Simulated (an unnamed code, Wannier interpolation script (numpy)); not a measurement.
## Ir: Hall response under strain

How sensitive is the Hall response of Ir to the lattice?

Program: the unnamed code. Level of theory: PBE, plane waves, spinors with spin–orbit coupling; Wannier interpolation. Results are calculated unless marked as measured.

The database entry behind the starting cell differs from later determinations by our own check (0.1 to 0.3 % short, probably kX units), so it need not match the best structure at ambient conditions.

### Step 1. The structure

It takes space group Fm-3m (No. 225, cubic). The conventional cell has a = 3.831 Å, b = 3.831 Å, c = 3.831 Å, α = 90.00°, β = 90.00°, γ = 90.00°. Nearest to Ir lie 12 Ir at 2.71 Å.

The cell is taken from the Crystallography Open Database. 

### Step 2. SCF on spinors, the unnamed code

Without spin–orbit coupling the spin Hall conductivity of a non-magnetic crystal vanishes, so the run uses two-component states. It also sets the energy scale for the windows of the Wannier step. A path through the zone is solved too, as a test for the model.

Contents of input.yaml:

```yaml
crystal:
  lattice:
    - [0.0, 1.9156, 1.9156]
    - [1.9156, 0.0, 1.9156]
    - [1.9156, 1.9156, 0.0]
  atoms:
    - { symbol: Ir, position: [0.0, 0.0, 0.0] }
kpoints:
  mp_grid: { grid: [9, 9, 9] }
  band_path:
    path:
      - [0.0, 0.0, 0.0]
      - [0.5, 0.0, 0.5]
      - [0.625, 0.25, 0.625]
      - [0.375, 0.375, 0.75]
      - [0.0, 0.0, 0.0]
      - [0.5, 0.5, 0.5]
    npoints: 15
scf:
  occupations: { method: fermi_dirac, width: 0.05 }
  n_extra_bands: 11
  max_iter: 120
hamiltonian:
  xc: pbe
magnetization:
  noncollinear: true
  spin_orbit: true
output:
  write_bands: true
  eigenvalues: true
checkpoint:
  write: ck
```

The run is started by

```sh
$ dft run input.yaml --threads 2 --pin off --max-ram 5120MiB --backend cpu --events-out ev --progress --plain --runs-dir out
```

Numbers of over 12 decimals in the logs are rounded to 6 here.

Log:

```text
scf.n_extra_bands = 11 over 17 filled bands (N_el = 17.0): the run solves 28 bands
Engine: dft, aarch64-unknown-linux-gnu
Pseudopotentials: kind: paw_fr
Pseudopotential: Ir, paw_fr, valence charge 17, recommended cutoff 420 eV (normal), Ir.paw#standard-fr
Functional definition: PBE
  parameter kappa = 0.804
  parameter beta = 0.066725
  exchange = pbe_x(kappa = kappa, mu = beta*pi^2/3)
[...]
k-point 0: bands = [... 13 lower, 21.7805, 22.6105, 22.6105, 24.9953, 24.9953, 24.9953, 24.9953, 39.6339, ... 7 higher]
  k-point 1: bands = [... 13 lower, 21.9292, 22.7447, 22.7447, 24.7874, 24.7874, 24.9490, 24.9490, 40.5472, ... 7 higher]
  k-point 2: bands = [... 13 lower, 22.0601, 23.0750, 23.0750, 24.7032, 24.7032, 25.2241, 25.2241, 40.1620, ... 7 higher]
  k-point 34: bands = [... 13 lower, 21.3862, 24.5055, 24.5055, 27.2964, 27.2964, 32.6124, 32.6124, 35.3293, ... 7 higher]
[key lines of the parts left out:]
SCF converged after 6 iterations
Magnetization: |M| = 0.0000 μB,  M = (+0.0000, +0.0000, +0.0000) μB
Free energy (F): -11967.191167 eV
Fermi energy:    26.059774 eV
```

Run time: 3.3 s. Hardware: 2 threads of Arm Neoverse V1, shared host; peak memory 0.29 GiB; 5.8 s of CPU time.

Numbers from this step:

| Property | Result |
| --- | --- |
| Fermi energy | 26.06 eV |

The run, held to time reversal, converged; its Fermi energy lies at 26.06 eV on this program's zero.

### Step 3. Overlaps and projections

The dense sums are done on a tight-binding model made from this coarse mesh. The frozen window covers the Fermi energy, where the model has to be best; the outer window reaches high to give the trial orbitals states to project on.

Trial orbitals: Ir 6s, Ir 6p and Ir 5d (18 spinor functions). The windows are counted from the Fermi energy of the run before: outer to 42.7 eV above it, frozen to 3.0 eV.

input.yaml, the sections that differ from step 2:

```yaml
kpoints:
  mp_grid: { grid: [9, 9, 9] }
checkpoint:
  read: ck
output:
  wannier:
    kmesh: [6, 6, 6]
    projections:
      - { species: Ir, l: s, shell: 6 }
      - { species: Ir, l: p, shell: 6 }
      - { species: Ir, l: d, shell: 5 }
    seedname: w
    disentanglement:
      window: [14.72, 68.77]
      frozen_window: [14.72, 29.06]
      conv_tol: 1.0e-07
      mix: 1.0
    minimise: true
    conv_tol: 1.0e-05
    max_iter: 1500
    write_tb: true
# crystal, scf, hamiltonian, magnetization: as in step 2
```

Log:

```text
Ir: the file doesn't list 6p, so it is added from the neutral free atom; the dataset's partial waves leave at most 2.8e-2 of an orbital's norm unspanned inside its sphere
[...]
Crystal: 1 atoms, lattice volume = 14.059 Å³
Basis set: ecut = 420 eV, 283 PW (Γ)
Bands: 28, of which v1, the nominal top of the filled ones, is band 17 counted from 1 (16 counted from 0)
[...]
WARN: <dir> 2682 periodic images of 2664 elements of H(R) lie 4.88e-4 to 1.95e-3 Å beyond their element's nearest image, near the 9.77e-4 Å window within which an element is shared among its images; whether they share it moves the interpolated H(k) by 8.1e-2 eV (Frobenius norm, root mean square over the Brillouin zone); at the model's own mesh points H(k) does not change
[key lines of the parts left out:]
SCF converged after 2 iterations
Magnetization: |M| = 0.0000 μB,  M = (+0.0000, +0.0000, +0.0000) μB
Free energy (F): -11967.191167 eV
Fermi energy:    26.059763 eV
```

The job ended after 14 s (2 threads; peak memory 0.55 GiB; 25 s of CPU time).

Numbers from this step:

```
gauge-invariant spread                         : 14.63 Å²
total spread                                   : 18.30 Å²
line searches of the spread                    : 33
subspace iterations                            : 88
mean miss of frozen states between mesh points : 0.005045 eV
```

### Step 4. Sums over the zone

Now the model is summed over the zone. Several meshes show the convergence; the finer ones use the symmetry of the state to skip equivalent points.

A script picks the subspace from the projections, lowers the spread by a short descent, and takes spin and orbital operators from the orthonormalised projections. Pairs of states closer than 0.02 eV are damped in the spin and orbital sums (the key broadening serves the optics alone). Meshes are rounded to multiples of the Wannier mesh, and the results are averaged over the point group, which imposes its zeros and equalities. The tops of the windows are set anew from the energies on the Wannier mesh. The key l_leaves_out drops the listed p shells from the orbital operator. 

Contents of berry.in:

```
seed = w
model = projections
fermi_energy = 26.05977
temperature = 100
threads = 2
electrons = 9
meshes = 36 36 36  78 78 78  114 114 114
reduce_mesh = true
outer_window = 14.72 65.34
frozen_window = 14.72 29.06
subspace_iterations = 15
spread_steps = 150
start = atomic
l_leaves_out = 2  # p shells of the metals
broadening = 0.05
bands_file = bands.tsv
path = 0 0 0  0.5 0 0.5  0.625 0.25 0.625  0.375 0.375 0.75  0 0 0  0.5 0.5 0.5
check_window = 1.5
```

The run is started by

```sh
$ python berry.py berry.in
```

Log:

```text
Wannier interpolation of Berry-phase quantities

 bands 44, functions 18, k-points 216 (6 6 6), neighbours 8
 states in the outer window: 30 to 34; frozen: 10 to 12
 subspace: Omega_I = 15.2492 A^2 after 15 iterations; least singular value of the projections 7.48e-02; spread descent 16 steps; share on the trial orbitals 0.9902
 total spread 24.8676 A^2
   n      centre (A)                     spread (A^2)
   1    0.0000    0.0000    0.0000     1.6783
   2    0.0000    0.0000    0.0000     1.6783
   3    0.0000    0.0000    0.0000     2.1986
   4    0.0000    0.0000    0.0000     2.1986
   5    0.0000    0.0000    0.0000     2.1989
   6    0.0000    0.0000    0.0000     2.1989
[...]
sums are averaged over 96 operations of the point group (48 with time reversal)
 Fermi level of the model for 9 electrons at 100 K: 26.0986 eV (+39 meV from the typed one)

 bands on the path within 1.5 eV of the Fermi level: miss against the run's own, r.m.s. 14.4 meV, largest 108 meV (576 levels)
 model ready after 7 s

 anomalous Hall conductivity at the Fermi level (S/cm)
   mesh            T = 0: yz          zx          xy    |  T: yz          zx          xy       seconds   points summed
   36   36   36          0.0         0.0         0.0  |         0.0         0.0         0.0      14.4     46656
   78   78   78          0.0         0.0         0.0  |         0.0         0.0         0.0       5.8     18144
  114  114  114          0.0         0.0         0.0  |         0.0         0.0         0.0      14.7     47520
 mesh 36 36 36: spin Hall z:xy x:yz y:zx     310.7     310.7     310.7; orbital    3994.7    3994.7    3994.7; Nernst   0.000   0.000   0.000
 mesh 78 78 78: spin Hall z:xy x:yz y:zx     311.4     311.4     311.4; orbital    3997.1    3997.1    3997.1; Nernst   0.000   0.000   0.000
 mesh 114 114 114: spin Hall z:xy x:yz y:zx     306.1     306.1     306.1; orbital    4003.4    4003.4    4003.4; Nernst   0.000   0.000   0.000
 largest part removed by the averaging on the shifted mesh 36 36 36 (noise of model and mesh): ahc 0, shc 39, ohc 30

 at the Fermi level, T = 100 K: states below 9.000, density of states 0.893 /eV a cell
[...]
plasma energies xx yy zz (eV):    9.784    9.784    9.784
[...]
spin Hall conductivity ((hbar/e) S/cm); rows current, columns field
   x         0.0        0.0        0.0
             0.0        0.0      306.1
             0.0     -306.1        0.0
   y         0.0        0.0     -306.1
             0.0        0.0        0.0
           306.1        0.0        0.0
   z         0.0      306.1        0.0
          -306.1        0.0        0.0
             0.0        0.0        0.0
 orbital (atom-centred) Hall conductivity ((hbar/e) S/cm); rows current, columns field
   x         0.0        0.0        0.0
             0.0        0.0     4003.4
             0.0    -4003.4        0.0
   y         0.0        0.0    -4003.4
             0.0        0.0        0.0
          4003.4        0.0        0.0
   z         0.0     4003.4        0.0
         -4003.4        0.0        0.0
             0.0        0.0        0.0
[...]
done after 42 s
```

Wall time 43 s (2 threads); peak memory 0.31 GiB; 80 s of CPU time.

Counting electrons on the dense mesh moves the Fermi energy by +39 meV from the typed one; the mesh and smearing of the self-consistent run and the miss of the model all enter. All sums of the script use the moved value.

The model follows the run's bands within 1.5 eV of the Fermi energy to 14 meV r.m.s. and 108 meV at worst, inside the 50 and 400 meV that were set as limits.

On the meshes from coarse to fine the spin Hall component z:xy at 100 K reads 311, 311 and 306 (hbar/e) S/cm. The last step changes it by about 2 %, so at the Fermi energy the sum has settled for this model.

T = 100 K, mesh [114, 114, 114]. The spin Hall conductivity, z:xy = x:yz = y:zx by shift of the Fermi energy, zero at the neutral filling:

shift of the Fermi energy (eV), spin Hall conductivity, z:xy = x:yz = y:zx ((hbar/e) S/cm) and a bar from the least value:
```
    -1.50       -513 ##
    -1.40       -590 #
    -1.30       -646 #
    -1.20       -711 
    -1.10       -600 #
    -1.00       -452 ###
    -0.90       -378 ####
    -0.80       -317 ####
    -0.65       -228 #####
    -0.55       -166 ######
    -0.45        -98 #######
    -0.35        -27 ########
    -0.25         51 ########
    -0.15        146 #########
    -0.05        250 ###########
     0.00        306 ###########
     0.05        360 ############
     0.15        497 #############
     0.25        636 ###############
     0.35        766 ################
     0.45        911 ##################
     0.55       1068 ####################
     0.65       1267 ######################
     0.80       1759 ###########################
     0.90       1976 ##############################
     1.00       2008 ##############################
     1.10       1961 #############################
     1.20       1867 ############################
     1.30       1746 ###########################
     1.40       1600 #########################
     1.50       1485 ########################
```

### Step 5. The state with spin–orbit coupling, the unnamed code

The cell is changed (volume strain +0.060, counted from the unstrained cell), and the chain is run anew.

The cell differs from the one that the last finished run ended in (a 2.709 → 2.762 Å, b 2.709 → 2.762 Å, c 2.709 → 2.762 Å).

input.yaml, the sections that differ from step 3:

```yaml
crystal:
  lattice:
    - [0.0, 1.95317032, 1.95317032]
    - [1.95317032, 0.0, 1.95317032]
    - [1.95317032, 1.95317032, 0.0]
  atoms:
    - { symbol: Ir, position: [0.0, 0.0, 0.0] }
kpoints:
  mp_grid: { grid: [9, 9, 9] }
  band_path:
    path:
      - [0.0, 0.0, 0.0]
      - [0.5, 0.0, 0.5]
      - [0.625, 0.25, 0.625]
      - [0.375, 0.375, 0.75]
      - [0.0, 0.0, 0.0]
      - [0.5, 0.5, 0.5]
    npoints: 15
output:
  write_bands: true
  eigenvalues: true
checkpoint:
  write: ck
# scf, hamiltonian, magnetization: as in step 3
```

The run is started by

```sh
$ dft run input.yaml --threads 2 --pin off --max-ram 5120MiB --backend cpu --events-out ev --progress --plain --runs-dir out
```

Log:

```text
[...]
Crystal: 1 atoms, lattice volume = 14.902 Å³
Basis set: ecut = 420 eV, 283 PW (Γ)
Bands: 28, of which v1, the nominal top of the filled ones, is band 17 counted from 1 (16 counted from 0)
Symmetry: 48 space group operations + 48 with time reversal
[...]
k-points: 35 of 729
Projection manifold: j_resolved (fully-relativistic pseudo-atomic orbitals)
[...]
k-point 0: bands = [... 13 lower, 20.2586, 21.0968, 21.0968, 23.2504, 23.2504, 23.2504, 23.2504, 37.9443, ... 7 higher]
  k-point 1: bands = [... 13 lower, 20.3907, 21.2180, 21.2180, 23.0606, 23.0606, 23.2190, 23.2190, 38.7791, ... 7 higher]
  k-point 2: bands = [... 13 lower, 20.5065, 21.5260, 21.5260, 22.9731, 22.9731, 23.4850, 23.4850, 38.1625, ... 7 higher]
  k-point 34: bands = [... 13 lower, 19.9089, 22.8183, 22.8183, 25.3286, 25.3286, 30.3865, 30.3865, 33.0106, ... 7 higher]
[key lines of the parts left out:]
SCF converged after 6 iterations
Magnetization: |M| = 0.0000 μB,  M = (+0.0000, +0.0000, +0.0000) μB
Free energy (F): -11967.196604 eV
Fermi energy:    24.215327 eV
```

Elapsed: 2.9 s, on 2 threads; peak memory 0.3 GiB.

Numbers from this step:

```
Fermi energy : 24.22 eV
```

The run, held to time reversal, converged; its Fermi energy lies at 24.22 eV on this program's zero.

### Step 6. Wannier functions

The Wannier step is made anew for this run.

Trial orbitals: Ir 6s, Ir 6p and Ir 5d (18 spinor functions). The windows are counted from the Fermi energy of the run before: outer to 41.1 eV above it, frozen to 3.0 eV.

input.yaml, the sections that differ from step 5:

```yaml
kpoints:
  mp_grid: { grid: [9, 9, 9] }
checkpoint:
  read: ck
output:
  wannier:
    kmesh: [6, 6, 6]
    projections:
      - { species: Ir, l: s, shell: 6 }
      - { species: Ir, l: p, shell: 6 }
      - { species: Ir, l: d, shell: 5 }
    seedname: w
    disentanglement: { window: [13.48, 65.3], frozen_window: [13.48, 27.22] }
# crystal, scf, hamiltonian, magnetization: as in step 5
```

Log:

```text
[...]
Crystal: 1 atoms, lattice volume = 14.902 Å³
Basis set: ecut = 420 eV, 283 PW (Γ)
Bands: 28, of which v1, the nominal top of the filled ones, is band 17 counted from 1 (16 counted from 0)
Symmetry: 48 space group operations + 48 with time reversal
[...]
k-points: 35 of 729
Projection manifold: j_resolved (fully-relativistic pseudo-atomic orbitals)
[...]
k-point 0: bands = [... 13 lower, 20.2586, 21.0968, 21.0968, 23.2504, 23.2504, 23.2504, 23.2504, 37.9443, ... 7 higher]
  k-point 1: bands = [... 13 lower, 20.3907, 21.2180, 21.2180, 23.0606, 23.0606, 23.2190, 23.2190, 38.7791, ... 7 higher]
  k-point 2: bands = [... 13 lower, 20.5065, 21.5260, 21.5260, 22.9731, 22.9731, 23.4850, 23.4850, 38.1625, ... 7 higher]
  k-point 34: bands = [... 13 lower, 19.9089, 22.8183, 22.8183, 25.3286, 25.3286, 30.3865, 30.3865, 33.0106, ... 7 higher]
[key lines of the parts left out:]
SCF converged after 2 iterations
Magnetization: |M| = 0.0000 μB,  M = (+0.0000, +0.0000, +0.0000) μB
Free energy (F): -11967.196604 eV
Fermi energy:    24.215315 eV
```

Elapsed: 9 s, on 2 threads; peak memory 0.56 GiB.

The run wrote the overlaps, projections and energies for the next step.

### Step 7. Berry-phase sums

The script again builds its own model from the overlaps and sums it.

Contents of berry.in:

```
seed = w
model = projections
fermi_energy = 24.21533
temperature = 100
threads = 2
electrons = 9
meshes = 36 36 36  72 72 72  114 114 114
reduce_mesh = true
outer_window = 13.48 62.64
frozen_window = 13.48 27.22
subspace_iterations = 15
spread_steps = 150
start = atomic
broadening = 0.1
bands_file = bands.tsv
path = 0 0 0  0.5 0 0.5  0.625 0.25 0.625  0.375 0.375 0.75  0 0 0  0.5 0.5 0.5
check_window = 1.5
```

The run is started by

```sh
$ python berry.py berry.in
```

Log:

```text
Wannier interpolation of Berry-phase quantities

 bands 44, functions 18, k-points 216 (6 6 6), neighbours 8
 states in the outer window: 30 to 34; frozen: 10 to 12
 subspace: Omega_I = 15.4227 A^2 after 15 iterations; least singular value of the projections 8.17e-02; spread descent 15 steps; share on the trial orbitals 0.9904
 total spread 25.1762 A^2
   n      centre (A)                     spread (A^2)
   1    0.0000    0.0000    0.0000     1.6993
   2    0.0000    0.0000    0.0000     1.6993
   3    0.0000    0.0000    0.0000     2.2271
   4    0.0000    0.0000    0.0000     2.2271
   5    0.0000    0.0000    0.0000     2.2274
   6    0.0000    0.0000    0.0000     2.2274
[...]
sums are averaged over 96 operations of the point group (48 with time reversal)
 Fermi level of the model for 9 electrons at 100 K: 24.2488 eV (+33 meV from the typed one)

 bands on the path within 1.5 eV of the Fermi level: miss against the run's own, r.m.s. 13.5 meV, largest 97 meV (610 levels)
 model ready after 7 s

 anomalous Hall conductivity at the Fermi level (S/cm)
   mesh            T = 0: yz          zx          xy    |  T: yz          zx          xy       seconds   points summed
   36   36   36          0.0         0.0         0.0  |         0.0         0.0         0.0      14.0     46656
   72   72   72          0.0         0.0         0.0  |         0.0         0.0         0.0       4.7     15552
  114  114  114          0.0         0.0         0.0  |         0.0         0.0         0.0      13.8     47520
 mesh 36 36 36: spin Hall z:xy x:yz y:zx     373.4     373.4     373.4; orbital    5144.1    5144.1    5144.1; Nernst   0.000   0.000   0.000
 mesh 72 72 72: spin Hall z:xy x:yz y:zx     381.4     381.4     381.4; orbital    5157.3    5157.3    5157.3; Nernst   0.000   0.000   0.000
 mesh 114 114 114: spin Hall z:xy x:yz y:zx     368.7     368.7     368.7; orbital    5154.9    5154.9    5154.9; Nernst   0.000   0.000   0.000
 largest part removed by the averaging on the shifted mesh 36 36 36 (noise of model and mesh): ahc 0, shc 51, ohc 60

 at the Fermi level, T = 100 K: states below 8.996, density of states 0.983 /eV a cell
[...]
plasma energies xx yy zz (eV):    9.139    9.139    9.139
[...]
spin Hall conductivity ((hbar/e) S/cm); rows current, columns field
   x         0.0        0.0        0.0
             0.0        0.0      368.7
             0.0     -368.7        0.0
   y         0.0        0.0     -368.7
             0.0        0.0        0.0
           368.7        0.0        0.0
   z         0.0      368.7        0.0
          -368.7        0.0        0.0
             0.0        0.0        0.0
 orbital (atom-centred) Hall conductivity ((hbar/e) S/cm); rows current, columns field
   x         0.0        0.0        0.0
             0.0        0.0     5154.9
             0.0    -5154.9        0.0
   y         0.0        0.0    -5154.9
             0.0        0.0        0.0
          5154.9        0.0        0.0
   z         0.0     5154.9        0.0
         -5154.9        0.0        0.0
             0.0        0.0        0.0
[...]
done after 39 s
```

Run time: 40 s. Hardware: 2 threads; peak memory 0.31 GiB.

Counting electrons on the dense mesh moves the Fermi energy by +33 meV from the typed one; the mesh and smearing of the self-consistent run and the miss of the model all enter. All sums of the script use the moved value.

The model follows the run's bands within 1.5 eV of the Fermi energy to 13 meV r.m.s. and 97 meV at worst, inside the 50 and 400 meV that were set as limits.

On the meshes from coarse to fine the spin Hall component z:xy at 100 K reads 373, 381 and 369 (hbar/e) S/cm. The last step changes it by about 3 %.

(Continued in part 2 of 2.)

[Logs and program files are shortened in this print: banners, set-up blocks, solver, clock and traceback lines can be left out without a mark of their own.]

[Logs are printed without paths, hosts, clocks, repeated set-up lines and the standing remarks that a program may print on its own settings, such as how far it seeks lower states.]

[Hosts, paths, dates, database ids (printed as entryN), source tags and the programs' standing remarks are cut or masked in the printed files.]

[Where a cell is said to come from a database of computed structures, the database is the Materials Project.]

[Lattice constants of own cells that a recipe calls measured were typed without a cited source.]
